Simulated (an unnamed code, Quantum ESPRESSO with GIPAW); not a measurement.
## 7Li and 31P NMR of LiPF6, calculated

The task is to compute the NMR parameters of LiPF6 site by site.

**The experiment to be reproduced.** 7Li isotropic shift -3 ppm, in “Toward an Understanding of SEI Formation and Lithium Plating on Copper in Anode-Free Batteries” (2021; PMC8392351), quoting earlier work. Shifts are on the scales named with the reference lines below.

Main program and level: Quantum ESPRESSO with GIPAW 8.0dev (patched build); DFT, PBEsol, plane-wave PAW (pslibrary 1.0.0 recipes), scalar-relativistic, GIPAW; a patched development version of the program.

### Step 1. Starting point

It takes space group R-3 (No. 148, trigonal). The conventional cell has a = 4.803 Å, b = 4.803 Å, c = 12.461 Å, α = 90.00°, β = 90.00°, γ = 120.00°. Nearest to P lie 6 F at 1.63 Å. Nearest to F lie 1 P at 1.63 Å and 1 Li at 2.00 Å. Nearest to Li lie 6 F at 2.00 Å. Farther neighbours and most contacts between anions are not listed.

The cell is a computed entry of the Materials Project.

This structure had its atoms relaxed beforehand (DFT, PBEsol, plane-wave PAW (pslibrary 1.0.0 recipes), Quantum ESPRESSO with GIPAW), starting from the database entry, since shieldings follow bond lengths closely.

### Step 2. Self-consistent run

First the ground state. The response equations take the occupied wavefunctions as exact, so conv_thr is set much tighter than for an energy. No empty states are asked for: the response is solved without them. The mesh has a spacing of 0.40 Å⁻¹ at most. The PAW files were made with ld1.x from the pslibrary 1.0.0 recipes, with GIPAW reconstruction switched on (the recipe of F slightly mended, as the packaged one fails to give a sound file).

File scf.in:

```
&control
  calculation = 'scf'
  prefix = 'x'
  outdir = './tmp/'
  pseudo_dir = './'
/
&system
  ibrav = 0
  nat = 8
  ntyp = 3
  ecutwfc = 55
  ecutrho = 330
  nbnd = 25
/
&electrons
  conv_thr = 1.0d-10
  mixing_beta = 0.7
  electron_maxstep = 100
/
ATOMIC_SPECIES
  P 30.974 P.pbesol-n-kjpaw_psl.1.0.0-gipaw.UPF
  F 18.998 F.pbesol-n-kjpaw_psl.1.0.0-gipaw.UPF
  Li 6.940 Li.pbesol-sl-kjpaw_psl.1.0.0-gipaw.UPF
CELL_PARAMETERS angstrom
  2.40126302 1.38636985 4.15377473
  -2.40126302 1.38636985 4.15377473
  0.00000000 -2.77273970 4.15377473
ATOMIC_POSITIONS crystal
  P 0.00000000 -0.00000000 0.00000000
  F 0.33212633 0.11092788 0.78233250
  F 0.78233250 0.33212633 0.11092788
  F 0.11092788 0.78233250 0.33212633
  F 0.21766750 0.66787367 0.88907212
  F 0.88907212 0.21766750 0.66787367
  F 0.66787367 0.88907212 0.21766750
  Li 0.50000000 0.50000000 0.50000000
K_POINTS automatic
  4 4 4 0 0 0
```

Command:

```console
$ mpirun -np 4 pw.x -nk 4 -in scf.in > scf.out
```

The log of the run:

```text
using ibrav=0 with symmetry is DISCOURAGED, use correct ibrav instead

     bravais-lattice index     =            0
     lattice parameter (alat)  =       9.4377  a.u.
     unit-cell volume          =     559.8989 (a.u.)^3
     number of atoms/cell      =            8
     number of atomic types    =            3
     number of electrons       =        50.00
     number of Kohn-Sham states=           25
     kinetic-energy cutoff     =      55.0000  Ry
     charge density cutoff     =     330.0000  Ry
     scf convergence threshold =      1.0E-10
     mixing beta               =       0.7000
     number of iterations used =            8  plain     mixing
     Exchange-correlation= SLA-PW-PSX-PSC
                           (   1   4  10   8   0   0   0)
[...]
P                 5.00    30.97400     P ( 1.00)
     F                 7.00    18.99800     F ( 1.00)
     Li                3.00     6.94000     Li( 1.00)

      6 Sym. Ops., with inversion, found
[...]
number of k points=    14
[...]
Dense  grid:    56565 G-vectors     FFT dimensions: (  60,  60,  60)

     Smooth grid:    30883 G-vectors     FFT dimensions: (  45,  45,  45)

     Check: negative core charge=   -0.000003

     Initial potential from superposition of free atoms

     starting charge      49.9950, renormalised to      50.0000
     Starting wfcs are   33 randomized atomic wfcs

     Self-consistent Calculation

     iteration #  1     ecut=    55.00 Ry     beta= 0.70
     Davidson diagonalization with overlap
     ethr =  1.00E-02,  avg # of iterations =  2.0

     total energy              =    -422.15667308 Ry
     estimated scf accuracy    <       0.82272596 Ry

     iteration #  2     ecut=    55.00 Ry     beta= 0.70
     Davidson diagonalization with overlap
     ethr =  1.65E-03,  avg # of iterations =  3.9

     total energy              =    -422.44014345 Ry
     estimated scf accuracy    <       0.59016238 Ry

     iteration #  3     ecut=    55.00 Ry     beta= 0.70
     Davidson diagonalization with overlap
     ethr =  1.18E-03,  avg # of iterations =  2.0

     total energy              =    -422.53615954 Ry
     estimated scf accuracy    <       0.01026442 Ry

[...]
total energy              =    -422.54682452 Ry
[...]
iteration # 10     ecut=    55.00 Ry     beta= 0.70
     Davidson diagonalization with overlap
     ethr =  2.56E-11,  avg # of iterations =  4.4

     total energy              =    -422.54682453 Ry
     estimated scf accuracy    <       0.00000001 Ry

     iteration # 11     ecut=    55.00 Ry     beta= 0.70
     Davidson diagonalization with overlap
     ethr =  2.55E-11,  avg # of iterations =  2.8

     End of self-consistent calculation
     [one-electron energies left out]

!    total energy              =    -422.54682453 Ry
     total all-electron energy =     -1893.815535 Ry
     estimated scf accuracy    <          4.6E-11 Ry

     The total energy is the sum of the following terms:
     one-electron contribution =    -162.40847648 Ry
     hartree contribution      =     109.14684534 Ry
     xc contribution           =     -65.08833798 Ry
     ewald contribution        =    -199.22308278 Ry
     one-center paw contrib.   =    -104.97377262 Ry

     convergence has been achieved in  11 iterations
[...]
JOB DONE.
```

On 4 MPI ranks of Arm Neoverse V1, shared host.

It converged in 11 cycles to an estimated accuracy of 5e-11 Ry, on 14 irreducible k-points.

### Step 3. Shieldings

The job finds the current that a weak uniform field induces (applied as a long wave, q_gipaw) and the field that this current makes at each nucleus. On atoms with p or d valence electrons much of the paramagnetic part arises close to the nucleus, where the PAW partial waves rebuild the true states. pawproj makes the reconstruction use the PAW data sets' own projectors.

File nmr.in:

```
&inputgipaw
  job = 'nmr'
  prefix = 'x'
  tmp_dir = './tmp/'
  restart_mode = 'from_scratch'
  verbosity = 'low'
  q_gipaw = 0.01
  spline_ps = .true.
  conv_threshold = 1.0d-11
  use_nmr_macroscopic_shape = .false.
  pawproj(1) = .true.
  pawproj(2) = .true.
  pawproj(3) = .true.
/
```

Command:

```console
$ mpirun -np 4 gipaw.x -in nmr.in > nmr.out
```

The log of the run:

```text
[banner, memory and clock lines left out]
[a note of our patched build left out]

     Parallelizing q-star over 1 images

     IMPORTANT: XC functional enforced from input :
     Exchange-correlation= PBESOL
                           (   1   4  10   8   0   0   0)
     Any further DFT definition will be discarded
     Please, verify this is what you really want

     Check: negative core charge=   -0.000003
[...]
WARNING: some symmetry operations do not permute x, y and z, so the susceptibility and the shape term are
     wrong: all shieldings move alike (in wurtzite BN nosym gave 13 and 6 ppm more at 3 and 6 points an axis).
     Run pw.x with nosym, and raise the mesh until the susceptibility stays

     alpha_pv=     80.7209 eV

     spline_ps is .false., expect some extrapolation errors

     q-space interpolation up to    66.00 Rydberg

     GIPAW job: nmr
     NMR macroscopic correction: no
[...]
Computing the magnetic susceptibility     isolve=0    ethr=  0.1000E-10
     Starting from scratch
     k-point #    1 of    14      pool #  1
[...]
End of magnetic susceptibility calculation

     f-sum rule (1st term):
           -41.0325         -0.0000          0.0000
             0.0000        -41.0325          0.0000
            -0.0000         -0.0000        -41.0293

     f-sum rule (2nd term):
            -2.2526          0.0001         -0.0000
            -0.0001         -2.2526         -0.0000
            -0.0000         -0.0000         -2.2558

     f-sum rule (should be   -43.2695):
           -43.2852          0.0000          0.0000
            -0.0000        -43.2852          0.0000
            -0.0000         -0.0000        -43.2852

[... susceptibilities left out ...]
     Contributions to the NMR chemical shifts: -------------------------------

     Macroscopic shape contribution in ppm:                    0.00
             0.0000          0.0000          0.0000
             0.0000          0.0000          0.0000
             0.0000          0.0000          0.0000

     Core contribution in ppm:

     Atom  1  P   pos: (  0.000000  0.000000  0.000000)  core sigma:         907.87
     Atom  2  F   pos: (  0.106355 -0.311355  1.019180)  core sigma:         305.83
     Atom  3  F   pos: (  0.216464  0.247784  1.019180)  core sigma:         305.83
     Atom  4  F   pos: ( -0.322819  0.063572  1.019180)  core sigma:         305.83
     Atom  5  F   pos: ( -0.216464 -0.247784  1.475984)  core sigma:         305.83
     Atom  6  F   pos: (  0.322819 -0.063572  1.475984)  core sigma:         305.83
     Atom  7  F   pos: ( -0.106355  0.311355  1.475984)  core sigma:         305.83
     Atom  8  Li  pos: (  0.000000  0.000000  1.247582)  core sigma:           0.00

     Bare contribution in ppm:

     Atom  1  P   pos: (  0.000000  0.000000  0.000000)  bare sigma:         -36.64
[...]
Atom  2  F   pos: (  0.106355 -0.311355  1.019180)  bare sigma:          74.53
[...]
Atom  3  F   pos: (  0.216464  0.247784  1.019180)  bare sigma:          74.53
[...]
Atom  4  F   pos: ( -0.322819  0.063572  1.019180)  bare sigma:          74.53
[...]
Atom  5  F   pos: ( -0.216464 -0.247784  1.475984)  bare sigma:          74.53
[...]
Atom  6  F   pos: (  0.322819 -0.063572  1.475984)  bare sigma:          74.53
[...]
Atom  7  F   pos: ( -0.106355  0.311355  1.475984)  bare sigma:          74.53
[...]
Atom  8  Li  pos: (  0.000000  0.000000  1.247582)  bare sigma:          12.60
[...]
Diamagnetic contribution in ppm:

     Atom  1  P   pos: (  0.000000  0.000000  0.000000)  dia sigma:          -1.92
[...]
Atom  2  F   pos: (  0.106355 -0.311355  1.019180)  dia sigma:          43.28
[...]
Atom  3  F   pos: (  0.216464  0.247784  1.019180)  dia sigma:          43.28
[...]
Atom  4  F   pos: ( -0.322819  0.063572  1.019180)  dia sigma:          43.28
[...]
Atom  5  F   pos: ( -0.216464 -0.247784  1.475984)  dia sigma:          43.28
[...]
Atom  6  F   pos: (  0.322819 -0.063572  1.475984)  dia sigma:          43.28
[...]
Atom  7  F   pos: ( -0.106355  0.311355  1.475984)  dia sigma:          43.28
[...]
Atom  8  Li  pos: (  0.000000  0.000000  1.247582)  dia sigma:          70.74
[...]
Paramagnetic contribution in ppm:

     Atom  1  P   pos: (  0.000000  0.000000  0.000000)  para sigma:        -489.57
[...]
Atom  2  F   pos: (  0.106355 -0.311355  1.019180)  para sigma:          94.93
[...]
Atom  3  F   pos: (  0.216464  0.247784  1.019180)  para sigma:          94.93
[...]
Atom  4  F   pos: ( -0.322819  0.063572  1.019180)  para sigma:          94.93
[...]
Atom  5  F   pos: ( -0.216464 -0.247784  1.475984)  para sigma:          94.93
[...]
Atom  6  F   pos: (  0.322819 -0.063572  1.475984)  para sigma:          94.93
[...]
Atom  7  F   pos: ( -0.106355  0.311355  1.475984)  para sigma:          94.93
[...]
Atom  8  Li  pos: (  0.000000  0.000000  1.247582)  para sigma:          -1.07
[...]
Paramagnetic US occ-occ contribution in ppm:

     Atom  1  P   pos: (  0.000000  0.000000  0.000000)  para_oo sigma:          -3.12
[...]
Atom  2  F   pos: (  0.106355 -0.311355  1.019180)  para_oo sigma:          -3.78
[...]
Atom  3  F   pos: (  0.216464  0.247784  1.019180)  para_oo sigma:          -3.78
[...]
Atom  4  F   pos: ( -0.322819  0.063572  1.019180)  para_oo sigma:          -3.78
[...]
Atom  5  F   pos: ( -0.216464 -0.247784  1.475984)  para_oo sigma:          -3.78
[...]
Atom  6  F   pos: (  0.322819 -0.063572  1.475984)  para_oo sigma:          -3.78
[...]
Atom  7  F   pos: ( -0.106355  0.311355  1.475984)  para_oo sigma:          -3.78
[...]
Atom  8  Li  pos: (  0.000000  0.000000  1.247582)  para_oo sigma:          -0.01
[...]
Paramagnetic US L_R Q_R contribution in ppm:

     Atom  1  P   pos: (  0.000000  0.000000  0.000000)  para_lq sigma:          10.67
[...]
Atom  2  F   pos: (  0.106355 -0.311355  1.019180)  para_lq sigma:        -310.92
[...]
Atom  3  F   pos: (  0.216464  0.247784  1.019180)  para_lq sigma:        -310.92
[...]
Atom  4  F   pos: ( -0.322819  0.063572  1.019180)  para_lq sigma:        -310.92
[...]
Atom  5  F   pos: ( -0.216464 -0.247784  1.475984)  para_lq sigma:        -310.92
[...]
Atom  6  F   pos: (  0.322819 -0.063572  1.475984)  para_lq sigma:        -310.92
[...]
Atom  7  F   pos: ( -0.106355  0.311355  1.475984)  para_lq sigma:        -310.92
[...]
Atom  8  Li  pos: (  0.000000  0.000000  1.247582)  para_lq sigma:          -0.15
[...]
Total NMR chemical shifts in ppm: ---------------------------------------
     (adopting the Simpson convention for anisotropy and asymmetry)-----------

     Atom  1  P   pos: (  0.000000  0.000000  0.000000)  Total sigma:         387.28
           387.2805         -2.5663          0.0000
             2.5663        387.2805          0.0000
             0.0000          0.0000        387.2806

     P       1    anisotropy:      0.00    eta:    0.0000
[...]
Atom  2  F   pos: (  0.106355 -0.311355  1.019180)  Total sigma:         203.88
           158.9155         49.7863         38.9079
            49.6748        248.4554         85.1669
            37.4992         85.2745        204.2681

     F       2    anisotropy:    198.99    eta:    0.0121
[...]
Atom  3  F   pos: (  0.216464  0.247784  1.019180)  Total sigma:         203.88
[... its tensor is left out ...]
     Atom  4  F   pos: ( -0.322819  0.063572  1.019180)  Total sigma:         203.88
[... its tensor is left out ...]
     Atom  5  F   pos: ( -0.216464 -0.247784  1.475984)  Total sigma:         203.88
[... its tensor is left out ...]
     Atom  6  F   pos: (  0.322819 -0.063572  1.475984)  Total sigma:         203.88
[... its tensor is left out ...]
     Atom  7  F   pos: ( -0.106355  0.311355  1.475984)  Total sigma:         203.88
[... its tensor is left out ...]
     Atom  8  Li  pos: (  0.000000  0.000000  1.247582)  Total sigma:          82.11
            81.9626          0.4214         -0.0000
            -0.4214         81.9626          0.0000
            -0.0000          0.0000         82.3906

     Li      8    anisotropy:      0.43    eta:    0.0000
[...]
```

Hardware: 4 MPI ranks.

The f-sum rule is met to 0.016 of 43.3 (0.04 %). Converged shieldings require that this miss be small, but a small miss does not prove them. gipaw.x warns that with these symmetry operations the susceptibility and the shape term are unreliable; the other terms are not touched.

From the symmetric part of each tensor, with principal values σ11 ≤ σ22 ≤ σ33: σ_iso is their mean, the span is σ33 − σ11 and the skew 3(σ_iso − σ22)/span. (gipaw.x prints an anisotropy in another convention.)

| site | atom no. | atoms in cell | σ_iso (ppm) | span (ppm) | skew |
| --- | --- | --- | --- | --- | --- |
| P | 1 | 1 | 387.3 | 0.0 | - |
| F | 2 | 6 | 203.9 | 199.8 | 0.98 |
| Li | 8 | 1 | 82.11 | 0.43 | 1.00 |

The macroscopic shape term is switched off. For a spherical sample the valence susceptibility of this run would add about 7 ppm to every site, a rough estimate, since the susceptibility converges slowly and lacks part of the PAW terms, above all in hexagonal and trigonal cells. Differences within the crystal don't depend on it, but shieldings of different compounds can't be compared to better than a few ppm without it.

An axis of order three or more runs through P and Li, so two principal values coincide and the skew is ±1. In this run the largest span is that of F (site symmetry 1), with principal values 136.7, 138.4 and 336.5 ppm.

### Step 4. Electric field gradients

7Li has a quadrupole moment, which couples to the field gradient and broadens the lines. The gradient is a property of the ground-state density and needs no response; it is taken from a second code that counts the whole PAW charge. C_Q = eQV_zz/h, with Q = -0.0401 barn for 7Li.

This step: DFT, PBEsol, plane-wave PAW, default files (PAW set soft_2), scalar-relativistic, field gradients (unnamed code), on the same atoms.

File input.yaml:

```yaml
crystal:
  lattice:
    - [2.4012630203, 1.3863698512, 4.1537747338]
    - [-2.4012630203, 1.3863698512, 4.1537747338]
    - [0.0, -2.7727397023, 4.1537747338]
  atoms:
    - { symbol: P, position: [0.0, 0.0, 0.0] }
    - { symbol: F, position: [0.3321263252, 0.1109278766, 0.7823324969] }
    - { symbol: F, position: [0.7823324969, 0.3321263252, 0.1109278766] }
    - { symbol: F, position: [0.1109278766, 0.7823324969, 0.3321263252] }
    - { symbol: F, position: [0.2176675031, 0.6678736748, 0.8890721234] }
    - { symbol: F, position: [0.8890721234, 0.2176675031, 0.6678736748] }
    - { symbol: F, position: [0.6678736748, 0.8890721234, 0.2176675031] }
    - { symbol: Li, position: [0.5, 0.5, 0.5] }
kpoints:
  mp_grid: { grid: [4, 4, 4] }
scf:
  occupations: { method: fixed }
hamiltonian:
  xc: pbesol
  pseudopotentials: { kind: paw, frozen_core: stored }
output:
  forces: false
  stress: false
  efg: { quadrupole_moments_barn: { Li: -0.0401 } }
```

Command:

```console
$ dft run input.yaml --threads 4 --pin off --max-ram 8192MiB --backend cpu --events-out ev --progress --plain --runs-dir out
```

The log of the run:

```text
[... set-up, SCF cycles and energies left out ...]
--- PAW observables at the nuclei: V_zz in 10²¹ V/m², potentials from the cell's mean, atoms counted from 1 ---
  atom   1  P  V_zz =    -0.043051   η = 0.0000   by run symmetry: allowed
  atom   2  F  V_zz =   +20.077077   η = 0.0549   by run symmetry: allowed
  atom   3  F  V_zz =   +20.077077   η = 0.0549   by run symmetry: allowed
  atom   4  F  V_zz =   +20.077077   η = 0.0549   by run symmetry: allowed
  atom   5  F  V_zz =   +20.077077   η = 0.0549   by run symmetry: allowed
  atom   6  F  V_zz =   +20.077077   η = 0.0549   by run symmetry: allowed
  atom   7  F  V_zz =   +20.077077   η = 0.0549   by run symmetry: allowed
  atom   8  Li V_zz =    -0.012696   η = 0.0000   by run symmetry: allowed   C_q = +0.0123 MHz
[the lines on potentials at the nuclei are left out]
```

Wall time 0.69 s (4 threads); peak memory 0.35 GiB.

(Continued in part 2 of 2.)

[Banner, clock, file and message-heading lines were taken out of the pw.x and gipaw.x logs.]

[Logs are printed without paths, hosts, clocks, repeated set-up lines and the standing remarks that a program may print on its own settings, such as how far it seeks lower states.]

[Hosts, paths, dates, database ids (printed as entryN), source tags and the programs' standing remarks are cut or masked in the printed files.]

[Where no reference line passes its bar on scatter, no shift is given, so a measured shift of this compound may stand uncompared.]
